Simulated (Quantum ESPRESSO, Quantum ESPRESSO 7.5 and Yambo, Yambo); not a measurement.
## Excitons of NaHO (R3m): kernels and approximations

Wanted: excitons and ε₂ of NaHO (R3m), with cost.

Program: Quantum ESPRESSO 7.5 and Yambo 5.3.0. Level of theory: PBEsol and many-body steps on it, plane waves. Results are calculated unless marked as measured.

### Step 1. The structure

Symmetry: R3m, No. 160, trigonal system. The conventional cell has a = 3.811 Å, b = 3.811 Å, c = 7.622 Å, α = 90.00°, β = 90.00°, γ = 120.00°. Nearest to Na lie 3 H at 2.26 Å and 6 O at 2.44 to 2.65 Å. Nearest to H lie 1 O at 0.97 Å and 3 Na at 2.26 Å. Nearest to O lie 1 H at 0.97 Å and 6 Na at 2.44 to 2.65 Å. Farther neighbours and most contacts between anions are not listed.

The cell and positions are those that the Materials Project relaxed with its own functionals (PBE, PBE+U or r2SCAN), kept fixed.

### Step 2. Empty states on the mesh, 4×4×4 mesh, 80 bands

This step: Quantum ESPRESSO 7.5; DFT, PBEsol, plane waves, norm-conserving pseudopotentials.

The sums over transitions need many empty states on a uniform mesh; this step solves for them.

Input file pw.in:

```
&control
  calculation = 'nscf'
  prefix = 'x'
  outdir = 'o'
  pseudo_dir = 'pseudo'
/
&system
  ibrav = 0
  nat = 3
  ntyp = 3
  ecutwfc = 76.0
  nbnd = 80
  force_symmorphic = .true.
/
&electrons
  conv_thr = 1e-9
  electron_maxstep = 80
  diago_full_acc = .true.
  diago_thr_init = 5e-6
/
ATOMIC_SPECIES
  Na 22.99 Na.upf
  H 1.008 H.upf
  O 15.999 O.upf
CELL_PARAMETERS angstrom
  1.9056533842 1.1002294943 2.5405123348
  -1.9056533842 1.1002294943 2.5405123348
  -0.0000000000 -2.2004589887 2.5405123348
ATOMIC_POSITIONS crystal
  Na 0.0140300000 0.0140300000 0.0140300000
  H 0.6133060000 0.6133060000 0.6133060000
  O 0.4858690000 0.4858690000 0.4858690000
K_POINTS automatic
  4 4 4 0 0 0
```

Run with:

```console
OMP_NUM_THREADS=1 mpirun -n 4 pw.x -nk 4 -in pw.in > pw.out
```

The program printed:

```text
Program PWSCF v.7.5 starts

     This program is part of the open-source Quantum ESPRESSO suite
     for quantum simulation of materials; please cite
         "P. Giannozzi et al., J. Phys.:Condens. Matter 21 395502 (2009);
         "P. Giannozzi et al., J. Phys.:Condens. Matter 29 465901 (2017);
         "P. Giannozzi et al., J. Chem. Phys. 152 154105 (2020);
     in publications or presentations arising from this work. More details at

     Atomic positions and unit cell read from directory:
     o/x.save/

     Message from routine setup:
[...]
k = 0.0000 0.5091-0.2205 (  2408 PWs)   bands (ev):

[...]
80.1683  80.3845  82.2995  83.1640  84.9457  85.3772  85.6653  88.9711
    90.4652  91.3472  92.2735  92.8461  93.0158  93.9866  95.9440  96.1416

          k =-0.2205-0.1273 0.2205 (  2413 PWs)   bands (ev):

     [... further k-points ...]

     highest occupied, lowest unoccupied level (ev):     1.5994    4.7985

     XML data file, pseudopotentials, collected wavefunctions

=------------------------------------------------------------------------------=
   JOB DONE.
=------------------------------------------------------------------------------=
```

It took 5.2 s on 4 MPI ranks of Arm Neoverse V1, shared host; peak memory 0.23 GiB.

This step gave:

* gap: 3.199 eV
* k of the valence top: 0, 0, 0
* k of the conduction bottom: 0, 0, 0
* least direct gap: 3.199 eV
* k points computed: 13
* lowest point of the top converged band, above the valence top: 91.1376 eV

On this mesh the gap is 3.199 eV.

The density comes from a self-consistent run that is not shown.

### Step 3. Conversion and set-up

This step: Yambo 5.3.0; conversion and set-up on PBEsol, plane waves, norm-conserving pseudopotentials.

The states are converted to the many-body program's format and the q mesh is built.

Run with:

```console
(cd o/x.save; p2y > p2y.log; mv SAVE ../..); yambo > setup.log
```

The program printed:

```text
 Yambo, version 5.3.0

 [02] CORE Variables Setup
 =========================

  [02.01] Unit cells
  ==================

  Cell kind             :  Unknown
  Atoms in the cell     :  Na  H  O
  number of Na atoms    :  1
  number of H  atoms    :  1
  number of O  atoms    :  1

  List of atomic masses
  Mass of Na    :  22.99000
  Mass of H     :  1.008000
  Mass of O     :  15.99900

  List of atomic coordinates    : [cc]
  Na1       : -0.29369E-17 -0.26513E-11  0.20207      order 1
  H1       : -0.21282E-16 -0.11590E-09   8.8332      order 2
[...]
Q [ 1]         [rlu]:  0.000000  0.000000  0.000000
 Q [ 2]         [rlu]:  0.16057E-16  0.21796E-17  0.25000
 Q [ 3]         [rlu]:  0.54279E-16  0.82034E-16 -0.50000
[...]
Q [ 8]         [rlu]:  0.250000  0.250000  0.250000
 Q [ 9]         [rlu]:  0.250000  0.250000  0.500000
 Q [10]         [rlu]:  0.250000  0.250000 -0.250000
 Q [11]         [rlu]:  0.250000  0.500000  0.500000
 Q [12]         [rlu]:  0.250000 -0.500000 -0.250000
 Q [13]         [rlu]: -0.500000 -0.500000 -0.500000

  [03.01] X indexes
  =================

   [03.01.01] Sigma indexes
   ========================

 [06] Game Over & Game summary
```

### Step 4. Screening and self-energy, 4×4×4 mesh, 80 bands, screening to 129.3 eV

Now the one-shot GW correction: screening in the RPA, then the self-energy of the levels asked for.

This step: G0W0 on PBEsol, plane waves, norm-conserving pseudopotentials.

Input file gw1.in:

```
HF_and_locXC
gw0
dyson
ppa
em1d
rim_cut
RandQpts= 1000000
RandGvec= 1 RL
EXXRLvcs= 76 Ry
VXCRLvcs= 304 Ry
Chimod= "HARTREE"
% BndsRnXp
 1 | 80 |
%
NGsBlkXp= 9.5 Ry
% LongDrXp
 1 | 1 | 1 |
%
% GbndRnge
 1 | 80 |
%
DysSolver= "n"
ExtendOut
PPAPntXp= 27.21138 eV
% QPkrange
 1 | 13 | 7 | 12 |
%
```

Run with:

```console
OMP_NUM_THREADS=1 mpirun -n 4 yambo -F gw1.in -J gw1 -C gw1 > gw1.log
```

The program printed:

```text
 Yambo, version 5.3.0

 [02] CORE Variables Setup
 =========================

  [... cell, symmetries and grids as in the set-up ...]

  [02.05] Energies & Occupations
  ==============================

  [X] === General ===
  [X] Electronic Temperature                        :  0.000000  0.000000 [eV K]
  [X] Bosonic    Temperature                        :  0.000000  0.000000 [eV K]
  [X] Finite Temperature mode                       : no
  [X] El. density                                   :  0.50063E+24 [cm-3]
[...]
Sx RL components                                 :  2419

   QP @ state[ 1 ] K range                          :   1  13
   QP @ state[ 1 ] b range                          :   7  12
   GF energies kind                                 : Perdew, Burke & Ernzerhof SOL(X)+Perdew, Burke & Ernzerhof SOL(C)
   GF WF`s kind                                     : Perdew, Burke & Ernzerhof SOL(X)+Perdew, Burke & Ernzerhof SOL(C)
   Xs energies kind                                 : Perdew, Burke & Ernzerhof SOL(X)+Perdew, Burke & Ernzerhof SOL(C)
   Xs WF`s kind                                     : Perdew, Burke & Ernzerhof SOL(X)+Perdew, Burke & Ernzerhof SOL(C)

 [11] Game Over & Game summary
```

Numbers from this step:

```
G0W0 gap on the mesh                         : 5.921 eV
starting gap on the mesh                     : 3.199 eV
k of the valence top                         : 0, 0, 0
k of the conduction bottom                   : 0, 0, 0
least direct G0W0 gap on the computed points : 5.921 eV
```

The gap on the mesh goes from 3.20 eV to 5.92 eV, a correction of +2.72 eV.

The gap opens by 2.722 eV; the next steps shift the empty bands rigidly by 2.722 eV.

### Step 5. Excitons

Optical absorption needs the electron-hole interaction, solved here in a basis of vertical transitions on the mesh.

This step: Bethe-Salpeter equation on PBEsol with a scissors shift, plane waves, norm-conserving pseudopotentials.

Input file bse3.in:

```
optics
bss
bse
em1s
dipoles
rim_cut
RandQpts= 1000000
RandGvec= 1 RL
Chimod= "HARTREE"
BSKmod= "SEX"
BSEmod= "resonant"
BSSmod= "d"
BSENGexx= 30 Ry
BSENGBlk= 6 Ry
% BSEQptR
 1 | 1 |
%
% BSEBands
 6 | 12 |
%
% BEnRange
 0 | 11 | eV
%
% BDmRange
 0.1 | 0.1 | eV
%
BEnSteps= 111
% BLongDir
 1 | 0 | 0 |
%
% BndsRnXs
 1 | 41 |
%
NGsBlkXs= 6 Ry
% LongDrXs
 1 | 1 | 1 |
%
% KfnQP_E
 2.722 | 1.0 | 1.0 |
%
WRbsWF
```

Run with:

```console
OMP_NUM_THREADS=1 mpirun -n 4 yambo -F bse3.in -J bse3 -C bse3 > bse3.log
```

The program printed:

```text
 Yambo, version 5.3.0

 [02] CORE Variables Setup
 =========================

  [... cell, symmetries and grids as in the set-up ...]

  [02.05] Energies & Occupations
  ==============================

  [X] === General ===
  [X] Electronic Temperature                        :  0.000000  0.000000 [eV K]
  [X] Bosonic    Temperature                        :  0.000000  0.000000 [eV K]
  [X] Finite Temperature mode                       : no
  [X] El. density                                   :  0.50063E+24 [cm-3]
  [X] Fermi Level                                   :  1.599385 [eV]

  [X] === Gaps and Widths ===
  [X] Conduction Band Min                           :  3.199071 [eV]
  [X] Valence Band Max                              :  0.000000 [eV]
  [X] Filled Bands                                  :   8
  [X] Empty Bands                                   :    9   80
  [X] Direct Gap                                    :  3.199071 [eV]
  [X] Direct Gap localized at k                     :  1
  [X] Indirect Gap                                  :  3.199071 [eV]
  [X] Indirect Gap between kpts                     :  1  1
  [X] Last valence band width                       :  0.865813 [eV]
  [X] 1st conduction band width                     :  4.942712 [eV]

 [03] Transferred momenta grid and indexing
 ==========================================

 [BZ sampling] Q-grid is User defined and/or read from the database

 IBZ Q-points                                      :  13
 BZ  Q-points                                      :   64

 K/Q-points units:
 rlu = crystal or reduced units; cc = cartesian coordinates; iku = interal k-units

 Q [ 1]         [rlu]:  0.000000  0.000000  0.000000
 Q [ 2]         [rlu]:  0.16057E-16  0.21796E-17  0.25000
 Q [ 3]         [rlu]:  0.54279E-16  0.82034E-16 -0.50000
 Q [ 4]         [rlu]:  0.23807E-16  0.25000      0.25000
 Q [ 5]         [rlu]:  0.62001E-16  0.25000      0.50000
 Q [ 6]         [rlu]:  0.38549E-18  0.25000     -0.25000
 Q [ 7]         [rlu]: -0.51985E-17 -0.50000     -0.50000
 Q [ 8]         [rlu]:  0.250000  0.250000  0.250000
 Q [ 9]         [rlu]:  0.250000  0.250000  0.500000
 Q [10]         [rlu]:  0.250000  0.250000 -0.250000
 Q [11]         [rlu]:  0.250000  0.500000  0.500000
 Q [12]         [rlu]:  0.250000 -0.500000 -0.250000
 Q [13]         [rlu]: -0.500000 -0.500000 -0.500000

  [03.01] X + BSE indexes
  =======================

   [03.01.01] Sigma indexes
   ========================

 [04] Coloumb potential Random Integration (RIM)
 ===============================================

  [04.01] RIM initialization
  ==========================

  * Diagonal components only detected *

  8 x (sBL volume)        :  0.143765 [a.u.]
  sBZ random points       :  1000000
  Points outside the sBZ  :   7997469
  RL volume               :  1.150120 [a.u.]
  Integrated volume       :  1.150484 [a.u.]

  [04.02] RIM integrals
  =====================

  Gamma point sphere radius             :  0.095024 [a.u.]
  Points outside the sphere             :   799611
  [Int_sBZ(q=0) 1/q^2]*(Vol_sBZ)^(-1/3) =:  7.745857
                                 should be <:  7.795600

  Summary of Coulomb integrals for non-metallic bands |Q|[au] RIM/Bare

  Q [1] 0.100000E-4 0.993619 * Q [2] 0.274437 1.053915
  Q [8] 0.327190 1.091735 * Q [4] 0.333167 1.065752
  Q [6] 0.436191 1.022111 * Q [9] 0.503724 1.030490
  Q [10] 0.515343 1.017328 * Q [5] 0.545267 1.019721
  Q [3] 0.548874 1.015047 * Q [11] 0.600659 1.022604
  Q [13] 0.654380 1.020927 * Q [7] 0.666334 1.014398
  Q [12] 0.701089 1.009766

 [05] External/Internal QP corrections
 =====================================

 [QP_apply] Action to be applied: USER defined scissor

  [05.01]  QP corrections report
  ==============================

  [K+QP] === General ===
  [K+QP] Electronic Temperature                     :  0.000000  0.000000 [eV K]
  [K+QP] Bosonic    Temperature                     :  0.000000  0.000000 [eV K]
  [K+QP] Finite Temperature mode                    : no
[...]
[K+QP] Valence Band Max                           :  0.000000 [eV]
  [K+QP] Filled Bands                               :   8
  [K+QP] Empty Bands                                :    9   80
  [K+QP] Direct Gap                                 :  5.921071 [eV]
  [K+QP] Direct Gap localized at k                  :  1
  [K+QP] Indirect Gap                               :  5.921071 [eV]
  [K+QP] Indirect Gap between kpts                  :  1  1
  [K+QP] Last valence band width                    :  0.865813 [eV]
  [K+QP] 1st conduction band width                  :  4.942712 [eV]

  [coarse-grid] Minimum Bare Gap        [ev]:  3.199071
  [coarse-grid] Minimum Gap Correction  [ev]:  2.722000

  Eqp @ K [ 1]
   -48.963      -21.041      -21.041      -21.025      -17.055      -3.3433     -0.66845E-09   0.0000
    5.92107  15.74816  15.74816  15.98854  19.74366  20.99428  20.99428  22.97201
  Eqp @ K [ 2]
  -48.96086 -21.10225 -21.04014 -21.03108 -16.89050  -3.69917  -0.86887  -0.05131
    7.52284  13.19923  16.29500  17.15966  19.63595  20.32545  22.20963  24.43790
  Eqp @ K [ 3]
  -48.95876 -21.16268 -21.03936 -21.03479 -16.72437  -4.10896  -1.31786  -0.10121
    9.01163  11.81646  16.52723  17.45647  19.89797  21.03288  21.88226  23.31630
  Eqp @ K [ 4]
[...]
Eqp @ K [ 5]
[...]
Eqp @ K [ 6]
[...]
Eqp @ K [ 7]
[...]
Eqp @ K [ 8]
[...]
Eqp @ K [ 9]
[...]
10.54449  12.14795  14.02474  16.25162  17.91943  21.51336  22.70155  23.75147
   10.86378  12.73560  13.38486  15.17078  19.28266  20.86845  23.36871  25.65088
    9.84222  12.52234  15.87836  15.87836  19.90315  20.14553  20.14553  20.39717

 [06] Dipoles
 ============

  [06.01] Setup: observables and procedures
  =========================================

  [WARNING] [r,Vnl^pseudo] included in position and velocity dipoles.

  [WARNING] In case H contains other non local terms, these are neglected

 [07] Static Dielectric Matrix
 =============================

 [WR./bse3//ndb.em1s]------------------------------------------------------------
  Brillouin Zone Q/K grids (IBZ/BZ)                :   13   64   13   64
  RL vectors                                       :  3057 [WF]
  Coulomb cutoff potential                         : none
  Electronic Temperature                           :  0.000000 [K]
  Bosonic    Temperature                           :  0.000000 [K]
  Static diel. fun.  energies                      : Perdew, Burke & Ernzerhof SOL(X)+Perdew, Burke & Ernzerhof SOL(C)
  wavefunctions                                    : Perdew, Burke & Ernzerhof SOL(X)+Perdew, Burke & Ernzerhof SOL(C)
  Global Gauge                                     : length
  X matrix size                                    :   59
  X band range                                     :    1   41
  X e/h energy range                               : -1.000000 -1.000000 [eV]
  X Time ordering                                  : T
  X Hxc Kernel                                     : HARTREE
  X Drude frequency                                :  0.000000  0.000000
  X poles                                          :  100.0000 [o/o]
  RL vectors in the sum                            :  3057
  [r,Vnl] included                                 : yes
  Field direction                                  :  0.577350E-5  0.577350E-5  0.577350E-5
  BZ energy Double Grid                            : no
  BZ energy DbGd points                            : 0
  BZ Q point size factor                           : -1.000000
  X Optical Averaged directions                    : none

 [08] Bethe Salpeter Equation driver
 ===================================

  [08.01] Bethe Salpeter Equation @q1
  ===================================

   [08.01.01] Transition pre-analysis @q1
   ======================================

   [08.01.02] Transition Groups build-up @q1
   =========================================

   [BSK] Transition groups (total):  26
   [BSK] Size (resonant):   768
   [BSK]         (total):   768
   [BSK] N. of matrices :  1

   [08.01.03] Loading Dipoles @q1
   ==============================

   [08.01.04] Independent Particles properties @q1
   ===============================================

   ==========================================================

   [BSE] Exchange components :   609
   [BSE] Correlation components :    59   349

    [08.01.05.01] Screened interaction header I/O
    =============================================

    [08.01.05.02] Main kernel loop
    ==============================

    [08.01.05.03] Wave-Function Phases
    ==================================

    [BSE] WF phases found       :  75.64103 [o/o]

   [08.01.06] BSE solver(s) @q1
   ============================

   [08.01.07] Diago Solver @q1
   ===========================

 [11] Game Over & Game summary
```

Numbers from this step:

| Property | Result |
| --- | --- |
| transitions in the window | 768 |
| direct gap of the transition levels | 5.921 eV |
| lowest state | 4.618 eV |
| first strong exciton (over a fiftieth of the strongest listed) | 4.618 eV |
| binding of the lowest state below the direct gap | 1.303 eV |
| Coulomb term of one mesh cell | 1.342 eV |

The binding is 0.97 times the screened Coulomb term of one mesh cell (1.34 eV), so it is not shown settled.

The lowest state lies at 4.618 eV, 1.303 eV under the direct gap.

Lines within 3 meV are set at the lowest of them, and the highest group, which the list may cut short, is left out. Exciton lines, with heights relative to the strongest:

| position (eV) | lines merged | strength, relative |
| --- | --- | --- |
| 4.618 | 2 | 93 |
| 5.996 | 2 | 100 |
| 6.263 | 1 | 0.0 |
| 6.388 | 2 | 0.3 |
| 6.474 | 1 | 0.0 |
| 6.874 | 2 | 0.0 |
| 6.968 | 2 | 15 |
| 7.182 | 1 | 0.0 |
| 7.235 | 1 | 0.0 |
| 7.285 | 2 | 0.7 |
| 7.303 | 2 | 14 |
| 7.419 | 1 | 0.0 |
| 7.523 | 1 | 0.0 |
| 7.551 | 2 | 8.0 |

Field along x; broadening 0.1 eV; transition window only. Limits: finite bands, cutoff and mesh; coarse k mesh; exciton not shown settled in the k mesh. ε₂ against photon energy; read off at these points:

| photon energy (eV) | BSE | no electron-hole interaction |
| --- | --- | --- |
| 0.00 | 0.00954 | 0.00471 |
| 0.30 | 0.0105 | 0.00504 |
| 0.60 | 0.0118 | 0.00541 |
| 0.90 | 0.0132 | 0.00582 |
| 1.20 | 0.0150 | 0.00629 |
| 1.50 | 0.0172 | 0.00683 |
| 1.80 | 0.0200 | 0.00745 |
| 2.10 | 0.0237 | 0.00818 |
| 2.40 | 0.0287 | 0.00904 |
| 2.70 | 0.0359 | 0.0101 |
| 3.00 | 0.0468 | 0.0113 |
| 3.30 | 0.0647 | 0.0129 |
| 3.60 | 0.0986 | 0.0150 |
| 3.90 | 0.178 | 0.0178 |
| 4.20 | 0.459 | 0.0217 |
| 4.50 | 3.30 | 0.0277 |
| 4.60 | 7.59 | 0.0305 |
| 4.80 | 1.88 | 0.0381 |
| 5.10 | 0.444 | 0.0595 |
| 5.40 | 0.379 | 0.121 |
| 5.60 | 0.609 | 0.271 |
| 5.90 | 4.41 | 2.68 |
| 6.00 | 8.41 | 1.74 |
| 6.20 | 1.72 | 0.359 |
| 6.50 | 0.464 | 0.142 |
| 6.80 | 0.580 | 0.138 |
| 7.10 | 0.886 | 0.245 |
| 7.40 | 1.10 | 1.14 |
| 7.70 | 0.832 | 1.77 |
| 8.00 | 0.613 | 0.437 |
| 8.30 | 1.52 | 1.12 |
| 8.50 | 5.06 | 2.29 |
| 8.60 | 2.99 | 2.39 |
| 8.90 | 2.60 | 1.15 |
| 9.20 | 1.03 | 1.30 |
| 9.50 | 0.953 | 1.30 |
| 9.80 | 1.37 | 0.363 |
| 10.10 | 1.99 | 0.717 |
| 10.40 | 1.42 | 4.31 |
| 10.70 | 1.14 | 0.794 |
| 10.90 | 2.54 | 0.976 |
| 11.00 | 2.28 | 1.23 |

[end of part 1 of 3]

[Paths, hosts, dates, memory and timing lines, banners, echoed tables and standing remarks are left out of the program output.]

[Logs are printed without paths, hosts, clocks, repeated set-up lines and the standing remarks that a program may print on its own settings, such as how far it seeks lower states.]

[Runs of the session that timed out or met a known fault of the program may be left out.]

[Hosts, paths, dates, database ids (printed as entryN), source tags and the programs' standing remarks are cut or masked in the printed files.]
